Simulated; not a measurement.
# Collinear magnetic orders of NaNiO2

A self-consistent run ends on one state, which hangs on the start. Several orders of NaNiO2 are therefore started and their energies compared.

Program: an electronic-structure code. Level of theory: PBEsol with U = 6 eV on Ni d; plane-wave spin-polarised DFT, collinear, PAW, self-consistent single point; PAW set soft_1. Results are calculated unless marked as measured.

The experiments to compare with:

“Ordering and Spin Waves in NaNiO2 : A Stacked Quantum Ferromagnet” (2004, arxiv:cond-mat/0409727) reports for NaNiO2, monoclinic Jahn-Teller distorted layered structure, by neutron diffraction (30 g polycrystalline, solid-state synthesis in O2): moment (ordered moment per Ni, approximate) about 1 μB [only stated as consistent with modelling of very weak magnetic Bragg peaks; no refined …].

### Step 1. Set-up

Symmetry: C2/m, No. 12, monoclinic system. Conventional cell: a = 5.330 Å, b = 2.860 Å, c = 5.590 Å, α = 90.00°, β = 110.50°, γ = 90.00°. Na has 6 O at 2.29 to 2.34 Å nearest. Nearest to Ni lie 6 O at 1.95 to 2.17 Å. Nearest to O lie 3 Ni at 1.95 to 2.17 Å and 3 Na at 2.29 to 2.34 Å. Farther neighbours and most contacts between anions are not listed.

### Step 2. Start 1: ferro +

A self-consistent run from these starting moments shows which magnetic state they lead to.

All moments start parallel, the simplest order.

Input file input.yaml:

```yaml
crystal:
  lattice:
    - [2.665, -1.43, 0.0]
    - [2.665, 1.43, 0.0]
    - [-1.9576592612, 0.0, 5.2359975379]
  atoms:
    - { symbol: Na, position: [0.5, 0.5, 0.5] }
    - { symbol: Ni, position: [0.0, 0.0, 0.0], spin: 2.0 }
    - { symbol: O, position: [0.278, 0.278, 0.795] }
    - { symbol: O, position: [0.722, 0.722, 0.205] }
magnetization:
  spin_polarized: true
kpoints:
  mp_grid: { grid: [12, 12, 6] }
hamiltonian:
  xc: pbesol
  hubbard:
    sites: [{ species: Ni, l: d, u_eff: 6.0 }]
    projectors: ortho-atomic
  pseudopotentials: { kind: paw, paw: { folder: soft_1 }, xc_functional: pbe }
scf:
  occupations: { method: fermi_dirac, width: 0.05 }
checkpoint:
  write: ground.run
  compress: false
  write_wavefunctions: false
  write_every: 100000
```

Command:

```
dft run input.yaml --threads 4 --pin off --max-ram 8192MiB --backend cpu --events-out ev --progress --plain --runs-dir out
```

Numbers of over 12 decimals in the logs are rounded to 6 here.

The log of the run:

```text
Engine: dft, aarch64-unknown-linux-gnu
Pseudopotentials: kind: paw
Pseudopotential: Na, paw, valence charge 9, recommended cutoff 420 eV (normal), soft_1/Na.paw
Pseudopotential: Ni, paw, valence charge 18, recommended cutoff 420 eV (normal), soft_1/Ni.paw
Pseudopotential: O, paw, valence charge 6, recommended cutoff 420 eV (normal), soft_1/O.paw
Functional definition: PBEsol
  exchange = pbesol_x
  correlation = pbesol_c
Crystal: 4 atoms, lattice volume = 39.908 Å³
Basis set: ecut = 420 eV, 775 PW (Γ)
Bands: 25, of which v1, the nominal top of the filled ones, is band 20 counted from 1 (19 counted from 0)
Symmetry: 4 space group operations
Space group: C2/m (ITA 12), of the structure as read, at distance tolerance 3.4e-5 Å
Magnetic group: BNS 12.58 (UNI 65), of the structure as read, at distance tolerance 3.4e-5 Å
k-points: 242 of 864
Non-local potential: Na, projectors of the file, l = 0: 3, l = 1: 2, l = 2: 1
Non-local potential: Ni, projectors of the file, l = 0: 3, l = 1: 2, l = 2: 3, l = 3: 1
Non-local potential: O, projectors of the file, l = 0: 2, l = 1: 2, l = 2: 1
PAW form: soft (Blöchl's): semilocal exchange-correlation on the pseudo side does not see the compensation charge
PAW frozen core: Na, regenerated for the run's functional, and the local potential with it (the file was generated under x = pbe(κ = 0.804, μ = 0.219515), c = pbe(β = 0.066725))
PAW frozen core: Ni, regenerated for the run's functional, and the local potential with it (the file was generated under x = pbe(κ = 0.804, μ = 0.219515), c = pbe(β = 0.066725))
PAW frozen core: O, regenerated for the run's functional, and the local potential with it (the file was generated under x = pbe(κ = 0.804, μ = 0.219515), c = pbe(β = 0.066725))
PAW one-centre angular grid: Na, 110 points (default); XC on 64 Gauss nodes
PAW one-centre angular grid: Ni, 590 points (default); XC on 64 Gauss nodes
PAW one-centre angular grid: O, 110 points (default); XC on 64 Gauss nodes
Initial density: superposition of atomic densities (chi_scale 0.1, normalization cell, long waves kept (reshape's long-wave potential 0.09 eV rms))
Starting moments: Σ|m| = 2 μB on 1 of 4 sites
Initial wavefunctions: pseudopotential atomic-orbital guess
Functional: x = pbesol(κ = 0.804, μ = 0.123457), c = pbesol(β = 0.046)
SCF iter   1: F=—  HF=-8402.104435 eV  |F-HF|=—  |Δ(HF+E_count)|=         —  Δρ=2.68e-1 (↑7.80e-2 ↓2.68e-1)  dr2=3.24e1  dr2_m=4.38e0  M=0.872 μB ∫|m|=0.886 μB  β_m=0.30  ethr=3.10e-3  ⟨swp⟩=5.1  Hψ=47541  notcnv=0
preconditioner: auto → Kerker (q_TF=auto, 2.718 Å⁻¹)  [metal: Δε(μ)=0.009 eV  Ē_g=17.866 eV  σ=0.050 eV  W_gap=0.04  n_scr=16 (ndim 8)  ℏωp=31.7 eV  f_vac=0.000  D(μ)=2.58/eV (n_scr^D=28)]
spin=Collinear: Kerker preconditioning applied to the charge; magnetization (m = ρ↑ − ρ↓) channel mixes plain (no charge-response kernel on spin).
SCF iter   2: F=—  HF=-8398.618726 eV  |F-HF|=—  |Δ(HF+E_count)|=    3.49e0  Δρ=6.46e-2 (↑6.46e-2 ↓4.68e-2)  dr2=1.82e0  dr2_m=2.43e-1  M=1.259 μB ∫|m|=1.351 μB  β_m=0.30  ethr=3.10e-3  ⟨swp⟩=3.5  Hψ=31464  notcnv=0  defer=55
SCF iter   3: F=—  HF=-8398.909571 eV  |F-HF|=—  |Δ(HF+E_count)|=   2.91e-1  Δρ=4.03e-2 (↑4.03e-2 ↓3.89e-2)  dr2=6.17e-1  dr2_m=3.06e-1  M=1.000 μB ∫|m|=1.214 μB  β_m=0.30  ethr=3.10e-3  ⟨swp⟩=2.8  Hψ=24047  notcnv=0  defer=247
SCF iter   4: F=—  HF=-8399.270261 eV  |F-HF|=—  |Δ(HF+E_count)|=   3.61e-1  Δρ=2.11e-2 (↑1.85e-2 ↓2.11e-2)  dr2=1.62e-1  dr2_m=1.16e-1  M=1.000 μB ∫|m|=1.264 μB  β_m=1.00  ethr=1.58e-3  ⟨swp⟩=2.7  Hψ=28502  notcnv=0  defer=283
SCF iter   5: F=—  HF=-8399.508699 eV  |F-HF|=—  |Δ(HF+E_count)|=   2.38e-1  Δρ=2.03e-2 (↑1.40e-2 ↓2.03e-2)  dr2=4.79e-1  dr2_m=6.99e-3  M=1.000 μB ∫|m|=1.324 μB  β_m=1.00  ethr=4.15e-4  ⟨swp⟩=2.6  Hψ=23875  notcnv=0  defer=283
SCF iter   6: F=—  HF=-8399.598577 eV  |F-HF|=—  |Δ(HF+E_count)|=   8.99e-2  Δρ=5.59e-3 (↑5.59e-3 ↓5.10e-3)  dr2=7.02e-2  dr2_m=3.81e-4  M=1.000 μB ∫|m|=1.336 μB  β_m=1.00  ethr=4.15e-4  ⟨swp⟩=2.8  Hψ=20382  notcnv=0  defer=300
SCF iter   7: F=—  HF=-8399.656738 eV  |F-HF|=—  |Δ(HF+E_count)|=   5.82e-2  Δρ=9.28e-3 (↑8.43e-3 ↓9.28e-3)  dr2=7.38e-2  dr2_m=2.19e-4  M=1.000 μB ∫|m|=1.332 μB  β_m=0.30  ethr=1.80e-4  ⟨swp⟩=2.6  Hψ=22281  notcnv=0  defer=320
Mixer restart at iter 7: flushing history
spin-set hold released at iteration 7 (site moments contracting): the magnetisation degrees of freedom join the quasi-Newton model from the next iteration; the mixer history was flushed
SCF iter   8: F=—  HF=-8399.687585 eV  |F-HF|=—  |Δ(HF+E_count)|=   3.08e-2  Δρ=2.71e-3 (↑2.37e-3 ↓2.71e-3)  dr2=7.27e-3  dr2_m=6.70e-4  M=1.000 μB ∫|m|=1.352 μB  β_m=0.44  ethr=1.80e-4  ⟨swp⟩=2.2  Hψ=16128  notcnv=0  defer=318
SCF iter   9: F=—  HF=-8399.718138 eV  |F-HF|=—  |Δ(HF+E_count)|=   3.06e-2  Δρ=2.67e-3 (↑2.67e-3 ↓2.59e-3)  dr2=5.88e-3  dr2_m=1.48e-3  M=1.000 μB ∫|m|=1.368 μB  β_m=0.72  ethr=1.86e-5  ⟨swp⟩=2.0  Hψ=20421  notcnv=0  defer=318
[...]
SCF iter  11: F=—  HF=-8399.743142 eV  |F-HF|=—  |Δ(HF+E_count)|=   1.39e-3  Δρ=2.02e-3 (↑2.02e-3 ↓7.76e-4)  dr2=1.60e-3  dr2_m=3.14e-4  M=1.000 μB ∫|m|=1.431 μB  β_m=0.93  ethr=1.51e-5  ⟨swp⟩=2.0  Hψ=23070  notcnv=0  defer=318
SCF iter  12: F=—  HF=-8399.743450 eV  |F-HF|=—  |Δ(HF+E_count)|=   3.08e-4  Δρ=1.66e-3 (↑1.66e-3 ↓1.31e-3)  dr2=2.47e-3  dr2_m=5.86e-5  M=1.000 μB ∫|m|=1.448 μB  β_m=0.96  ethr=4.11e-6  ⟨swp⟩=2.2  Hψ=19149  notcnv=0  defer=318
SCF iter  13: F=—  HF=-8399.743205 eV  |F-HF|=—  |Δ(HF+E_count)|=   2.45e-4  Δρ=3.40e-4 (↑1.10e-4 ↓3.40e-4)  dr2=2.91e-5  dr2_m=8.63e-6  M=1.000 μB ∫|m|=1.460 μB  β_m=0.98  ethr=4.11e-6  ⟨swp⟩=2.1  Hψ=15858  notcnv=0  defer=318
SCF iter  14: F=—  HF=-8399.743263 eV  |F-HF|=—  |Δ(HF+E_count)|=   5.77e-5  Δρ=5.33e-4 (↑2.33e-4 ↓5.33e-4)  dr2=1.74e-4  dr2_m=9.35e-6  M=1.000 μB ∫|m|=1.461 μB  β_m=0.98  ethr=7.47e-8  ⟨swp⟩=2.0  Hψ=21265  notcnv=0  defer=318
SCF iter  15: F=—  HF=-8399.743266 eV  |F-HF|=—  |Δ(HF+E_count)|=   2.79e-6  Δρ=8.91e-5 (↑8.91e-5 ↓2.81e-5)  dr2=4.20e-6  dr2_m=6.37e-7  M=1.000 μB ∫|m|=1.467 μB  β_m=0.99  ethr=7.47e-8  ⟨swp⟩=2.0  Hψ=21141  notcnv=0  defer=318
SCF iter  16: F=—  HF=-8399.743267 eV  |F-HF|=—  |Δ(HF+E_count)|=   1.08e-6  Δρ=3.62e-5 (↑3.62e-5 ↓1.31e-5)  dr2=1.19e-6  dr2_m=1.39e-7  M=1.000 μB ∫|m|=1.468 μB  β_m=1.00  ethr=1.08e-8  ⟨swp⟩=1.0  Hψ=11790  notcnv=0  defer=318
SCF iter  17: F=—  HF=-8399.743267 eV  |F-HF|=—  |Δ(HF+E_count)|=   1.33e-7  Δρ=1.46e-5 (↑1.46e-5 ↓7.04e-6)  dr2=1.74e-7  dr2_m=1.91e-8  M=1.000 μB ∫|m|=1.469 μB  β_m=1.00  ethr=3.05e-9  ⟨swp⟩=2.2  Hψ=14685  notcnv=0  defer=318
SCF iter  18: F=-8399.743267 eV  HF=-8399.743267 eV  |F-HF|=5.32e-9  |Δ(HF+E_count)|=   4.84e-8  Δρ=3.82e-6 (↑3.82e-6 ↓3.56e-6)  dr2=1.53e-8  dr2_m=6.23e-10  M=1.000 μB ∫|m|=1.469 μB  ethr=2.56e-10  ⟨swp⟩=2.2  Hψ=23581  notcnv=0
SCF 1 converged in 18 iterations: F = -8399.743267 eV  dr2 = 1.53e-8
  greatest PAW one-centre occupation: 1.001 electrons in one spin orbital (limit 2), on the Ni atom at site 1 (counted from 0), in its partial waves of l = 1
Symmetry: 2 space group operations
k-points: 436 of 864
Initial density: read from a saved state, or passed on in memory by an earlier SCF of this step, an earlier step, the calling program or the single point that the run made first
Starting moments: Σ|m| = 2 μB on 1 of 4 sites; this step starts from the density that it was given
Initial wavefunctions: those read from a saved state, or passed on in memory by an earlier step or the calling program
iter 1 solved again at ethr=3.94e-11 eV; its pass at ethr=2.56e-6 eV (dr2=1.54e-8 eV) is discarded
SCF iter   1: F=—  HF=-8399.743267 eV  |F-HF|=—  |Δ(HF+E_count)|=         —  Δρ=3.88e-6 (↑3.88e-6 ↓3.55e-6)  dr2=1.53e-8  dr2_m=7.01e-10  M=1.000 μB ∫|m|=1.469 μB  ethr=3.94e-11  ⟨swp⟩=1.0  Hψ=111412  notcnv=0
preconditioner: auto → Kerker (q_TF=auto, 2.718 Å⁻¹)  [metal: Δε(μ)=0.019 eV  Ē_g=17.273 eV  σ=0.050 eV  W_gap=0.09  n_scr=16 (ndim 8)  ℏωp=31.7 eV  f_vac=0.055  D(μ)=0.41/eV (n_scr^D=2)]
spin=Collinear: Kerker preconditioning applied to the charge; magnetization (m = ρ↑ − ρ↓) channel mixes plain (no charge-response kernel on spin).
an SCF along what the orbitals of the run's state read of its open shells (or to have them read: on a GPU, or by another smearing), with 2 of the crystal's symmetry operations given up (436 k-points in place of 242), reached no lower state that the run goes on to. This is no proof of a minimum
SCF converged after 18 iterations
Magnetization: 1.0000 μB (20.0000 up, 19.0000 down)
Absolute magnetization: 1.4755 μB (∫|ρ↑−ρ↓|, with the PAW one-centre terms)
Spin contamination: 0.1494 ħ² per cell (⟨S²⟩ above its minimum at these occupations)
Per-site moments (μB) at R_I (Å): [(0.0012452, 0.945011), (1.131619, 0.805007), (-0.083320, 0.805007), (-0.083320, 0.805007)]
Free energy (F): -8399.743267 eV
Harris-Foulkes:  -8399.743267 eV  (|F-HF|=5.32e-9)
Internal energy: -8399.739522 eV  (E = F + TS)
E sigma→0 (E₀):  -8399.741395 eV
Entropy (-TS):   -0.003745 eV (-0.936 meV/atom)
Fermi energy:    8.698601 eV
--- Per-component energies (eV) ---
  E_band       = -616.165957
  E_kinetic    = 780.758709
  E_local      = -5645.781420  (includes V_loc(G=0)·N_el)
  E_nonlocal   = 270.307146
  E_hartree    = 2570.146852
  E_xc         = -288.659766
  E_vxc        = -372.197496  (∫ρ·V_xc dr)
  E_hubbard    = 1.875422  (on-site DFT+U / exact-exchange correction)
  E_vhub       = -21.215906  (the Hubbard potential's part of the band-sum identity)
  E_paw        = -2212.890327  (= ΣΔE_a)
  E_vpaw       = -768.325069  (= ΣTr[D̂ρ^β])
  E_aug_tail   = 0.002411  (compensation charges beyond the density's cutoff)
  E_ewald      = -3875.821109
  E_core_change = 0.322559  (= ΣΔE_core)
  E_smearing   = -0.003745  (= −TS)
  E_closure    = 0.000000  (closes the sum)
  Σ components = -8399.743267   (vs F -8399.743267, Δ=0.00e0)
Occupation matrices written to <dir>
```

Wall time 18 s (4 threads of Arm Neoverse V1, shared host); peak memory 1.7 GiB; 70 s of CPU time.

The column dr2 measures how far the density is from self-consistency, as an energy; F and HF (Harris–Foulkes) agree once it is small.

Site moment by atom:

```csv
atom,site moment (μB)
Na1,0.00
Ni2,1.13
O3,-0.08
O4,-0.08
```

The run ends ferromagnetic, with moments up to 1.13 μB.

### Step 3. Order 2, typed as antiferro q=(0,1/2,0) +−

Wavevectors q are in fractions of the reciprocal vectors of the first cell as typed.

Now an order with opposed moments, at the same cutoff and smearing.

The shells start from the occupation matrices of the lowest run so far, in the hope that the orders share one orbital state.

The cell is doubled to 8 atoms to hold this order.

Input file input.yaml:

```yaml
crystal:
  lattice:
    - [2.665, -1.43, 0.0]
    - [5.33, 2.86, 0.0]
    - [-1.9576592612, 0.0, 5.2359975379]
  atoms:
    - { symbol: Na, position: [0.5, 0.25, 0.5] }
    - { symbol: Na, position: [0.5, 0.75, 0.5] }
    - { symbol: Ni, position: [0.0, 0.0, 0.0], spin: 2.0 }
    - { symbol: Ni, position: [0.0, 0.5, 0.0], spin: -2.0 }
    - { symbol: O, position: [0.278, 0.139, 0.795] }
    - { symbol: O, position: [0.278, 0.639, 0.795] }
    - { symbol: O, position: [0.722, 0.361, 0.205] }
    - { symbol: O, position: [0.722, 0.861, 0.205] }
magnetization:
  spin_polarized: true
kpoints:
  mp_grid: { grid: [12, 6, 6] }
hamiltonian:
  xc: pbesol
  hubbard:
    occupation_matrices:
      a1_more:
        matrix:
          - [0.9975, -0.0012, 0.0, -0.0002, 0.0]
          - [-0.0012, 0.9922, 0.0, -0.0037, 0.0]
          - [0.0, 0.0, 0.8223, 0.0, 0.1148]
          - [-0.0002, -0.0037, 0.0, 0.9944, 0.0]
          - [0.0, 0.0, 0.1148, 0.0, 0.9225]
      a1_less:
        matrix:
          - [0.9948, 0.0312, 0.0, 0.0252, 0.0]
          - [0.0312, 0.5277, 0.0, -0.3747, 0.0]
          - [0.0, 0.0, 0.5876, 0.0, 0.2948]
          - [0.0252, -0.3747, 0.0, 0.6981, 0.0]
          - [0.0, 0.0, 0.2948, 0.0, 0.7848]
    sites:
      - { site: 2, l: d, u_eff: 6.0, starting_ns: [{ spin: up, occupation_matrix: a1_more }, { spin: down, occupation_matrix: a1_less }] }
      - { site: 3, l: d, u_eff: 6.0, starting_ns: [{ spin: up, occupation_matrix: a1_less }, { spin: down, occupation_matrix: a1_more }] }
    projectors: ortho-atomic
  pseudopotentials: { kind: paw, paw: { folder: soft_1 }, xc_functional: pbe }
scf:
  occupations: { method: fermi_dirac, width: 0.05 }
  lower_state_search: "off"
checkpoint:
  write: ground.run
  compress: false
  write_wavefunctions: false
  write_every: 100000
```

The log of the run:

```text
[...]
Crystal: 8 atoms, lattice volume = 79.816 Å³
Basis set: ecut = 420 eV, 1561 PW (Γ)
Bands: 50, of which v1, the nominal top of the filled ones, is band 39 counted from 1 (38 counted from 0)
Symmetry: 2 space group operations
[...]
k-points: 220 of 432
[...]
Starting moments: Σ|m| = 4 μB on 2 of 8 sites
Starting magnetic order: antiferromagnet; a translation exchanges its spin sublattices: spin-degenerate at every k-point
[...]
the translation (0, 0.5, 0) carries every atom to within crystal.symmetry.tolerance of an atom of its element with the starting moment reversed, but both spin channels are solved: the dense FFT box has an odd point count along it
SCF iter   1: F=—  HF=-16804.705753 eV  |F-HF|=—  |Δ(HF+E_count)|=         —  Δρ=1.57e-1 (↑1.57e-1 ↓1.57e-1)  dr2=4.11e1  dr2_m=5.16e0  M=0.000 μB ∫|m|=1.976 μB  β_m=0.30  ethr=3.10e-3  ⟨swp⟩=5.9  Hψ=77120  notcnv=0  defer=73
[...]
SCF iter   2: F=—  HF=-16799.858465 eV  |F-HF|=—  |Δ(HF+E_count)|=    4.85e0  Δρ=6.02e-2 (↑6.02e-2 ↓6.02e-2)  dr2=3.95e0  dr2_m=8.77e-1  M=0.000 μB ∫|m|=2.767 μB  β_m=0.30  ethr=3.10e-3  ⟨swp⟩=3.3  Hψ=49962  notcnv=0  defer=1122
[...]
spin=Collinear: Resta preconditioning applied to the charge; magnetization (m = ρ↑ − ρ↓) channel mixes plain (no charge-response kernel on spin).
SCF iter   3: F=—  HF=-16799.416746 eV  |F-HF|=—  |Δ(HF+E_count)|=   4.42e-1  Δρ=3.50e-2 (↑3.50e-2 ↓3.50e-2)  dr2=1.15e0  dr2_m=4.21e-1  M=0.000 μB ∫|m|=2.763 μB  β_m=0.30  ethr=3.10e-3  ⟨swp⟩=3.0  Hψ=38010  notcnv=0  defer=1654
[...]
SCF iter  22: F=-16799.465512 eV  HF=-16799.465512 eV  |F-HF|=3.74e-8  |Δ(HF+E_count)|=   6.75e-9  Δρ=4.40e-6 (↑4.40e-6 ↓4.35e-6)  dr2=4.19e-8  dr2_m=7.59e-10  M=0.000 μB ∫|m|=2.796 μB  ethr=3.88e-11  ⟨swp⟩=2.0  Hψ=54339  notcnv=0
SCF 1 converged in 22 iterations: F = -16799.465512 eV  dr2 = 4.19e-8
[...]
SCF converged after 22 iterations
Magnetization: 0.0000 μB (39.0000 up, 39.0000 down)
Absolute magnetization: 2.8113 μB (∫|ρ↑−ρ↓|, with the PAW one-centre terms)
[...]
Per-site moments (μB) at R_I (Å): [(-4.430546127055109e-9, 0.945011), (-4.430546574955504e-9, 0.945011), (1.087978, 0.805007), (-1.087977, 0.805007), (0.063087, 0.805007), (-0.063087, 0.805007), (-0.063087, 0.805007), (0.063087, 0.805007)]
Free energy (F): -16799.465512 eV
[...]
Internal energy: -16799.461066 eV  (E = F + TS)
E sigma→0 (E₀):  -16799.463289 eV
Entropy (-TS):   -0.004446 eV (-0.556 meV/atom)
Fermi energy:    8.685773 eV
[...]
--- Specified on-site occupations, and those of the state reported ---
  electrons in the specified blocks: 16.6438 specified, 16.6520 found
  site 3 (l=d) ↓: largest change of an orbital's occupation 0.0265; electrons 4.7289 specified, 4.7091 found; spectral distance 0.0248
  site 2 (l=d) ↑: largest change of an orbital's occupation 0.0265; electrons 4.7289 specified, 4.7091 found; spectral distance 0.0248
[...]
Occupation matrices written to <dir>
```

It took 50 s on 4 threads; peak memory 1.5 GiB.

Site moment by atom:

```csv
atom,site moment (μB)
Na1,0.00
Na2,0.00
Ni3,1.09
Ni4,-1.09
O5,0.06
O6,-0.06
O7,-0.06
O8,0.06
```

The run ends antiferromagnetic, with moments up to 1.09 μB, 2.63 meV an atom above the first run in free energy.

### Step 4. Run 3 (antiferro q=(1/2,1/2,0) +−)

A self-consistent run from these starting moments shows which magnetic state they lead to.

To compare like with like, the orbital state of the lowest run so far is carried over.

This order needs a doubled cell of 8 atoms.

This run holds the same structure in another cell (a 3.024 → 6.049 Å, b 6.049 → 5.330 Å, α 108.0 → 110.5°, γ 56.4 → 28.2°).

input.yaml, the sections that differ from step 3:

```yaml
crystal:
  lattice:
    - [5.33, -2.86, 0.0]
    - [5.33, 0.0, 0.0]
    - [-1.9576592612, 0.0, 5.2359975379]
  atoms:
    - { symbol: Na, position: [0.0, 0.5, 0.5] }
    - { symbol: Na, position: [0.5, 0.5, 0.5] }
    - { symbol: Ni, position: [0.0, 0.0, 0.0], spin: 2.0 }
    - { symbol: Ni, position: [0.5, 0.0, 0.0], spin: -2.0 }
    - { symbol: O, position: [0.0, 0.278, 0.795] }
    - { symbol: O, position: [0.5, 0.278, 0.795] }
    - { symbol: O, position: [0.0, 0.722, 0.205] }
    - { symbol: O, position: [0.5, 0.722, 0.205] }
kpoints:
  mp_grid: { grid: [6, 12, 6] }
# magnetization, hamiltonian, scf, checkpoint: as in step 3
```

The log of the run:

```text
[...]
Free energy (F): -16799.489196 eV
[...]
Internal energy: -16799.486183 eV  (E = F + TS)
E sigma→0 (E₀):  -16799.487690 eV
Entropy (-TS):   -0.003013 eV (-0.377 meV/atom)
Fermi energy:    8.635671 eV
[...]
--- Specified on-site occupations, and those of the state reported ---
  electrons in the specified blocks: 16.6438 specified, 16.6444 found
[...]
Occupation matrices written to <dir>
[key lines of the parts left out:]
SCF converged after 18 iterations
Magnetization: 0.0000 μB (39.0000 up, 39.0000 down)
```

The job ended after 13 s (4 threads; peak memory 0.97 GiB).

Site moment by atom:

```csv
atom,site moment (μB)
Na1,0.00
Na2,0.00
Ni3,1.13
Ni4,-1.13
O5,0.19
O6,-0.19
O7,0.19
O8,-0.19
```

The run ends antiferromagnetic, with moments up to 1.13 μB, 0.333 meV an atom below the first run in free energy.

[end of part 1 of 2]

[Logs and program files are shortened in this print: banners, set-up blocks, solver, clock and traceback lines can be left out without a mark of their own.]

[Logs are printed without paths, hosts, clocks, repeated set-up lines and the standing remarks that a program may print on its own settings, such as how far it seeks lower states.]

[Hosts, paths, dates, database ids (printed as entryN), source tags and the programs' standing remarks are cut or masked in the printed files.]

[Where a cell is said to come from a database of computed structures, the database is the Materials Project.]
